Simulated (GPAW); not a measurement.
Planning a run of GPAW 26.7.0 on BN (P6_3/mmc). The input:

```python
import json
import numpy as np
from gpaw.mpi import world
from gpaw.response.g0w0 import G0W0

gw = G0W0('full.gpw',
    filename='gw',
    kpts=[0, 16, 21],
    bands=(6, 10),
    ecut=150,
    nbands=149,
    integrate_gamma='WS',
    ppa=True)
gw.calculate()
res = {mode: {k: v for k, v in r.items() if k != 'sigma_eskwn'}
       for mode, r in gw.all_results.items()}

if world.rank == 0:
    with open('result.json', 'w') as f:
        json.dump(res, f, default=lambda x: x.tolist())
```

The database entry behind the starting cell differs from later determinations by our own check (about 0.3 % short, minor phase), so it need not match the best structure at ambient conditions.

```sh
mpirun -n 8 gpaw python run.py
```

The stored states that it reads are on a 6×6×4 mesh. Symmetry: P6_3/mmc, No. 194, hexagonal system. The conventional cell has a = 2.498 Å, b = 2.498 Å, c = 6.636 Å, α = 90.00°, β = 90.00°, γ = 120.00°. Nearest to B lie 3 N at 1.44 Å. N has 3 B at 1.44 Å nearest. Farther neighbours and most contacts between anions are not listed.

Question: Estimate wall time and host memory on 8 MPI ranks of AMD EPYC 9R45, shared host.

It took 47 s; on shared hardware allow 23 s to 93 s. Peak host memory was 2.3 GiB.

The screening grows as filled bands × empty bands × pairs of k points, times the square of the screening basis for the matrix.

[Paths, hosts, dates, memory and timing lines, banners, echoed tables and standing remarks are left out of the program output.]

[Logs are printed without paths, hosts, clocks, repeated set-up lines and the standing remarks that a program may print on its own settings, such as how far it seeks lower states.]

[Runs of the session that timed out or met a known fault of the program may be left out.]

[Hosts, paths, dates, database ids (printed as entryN), source tags and the programs' standing remarks are cut or masked in the printed files.]
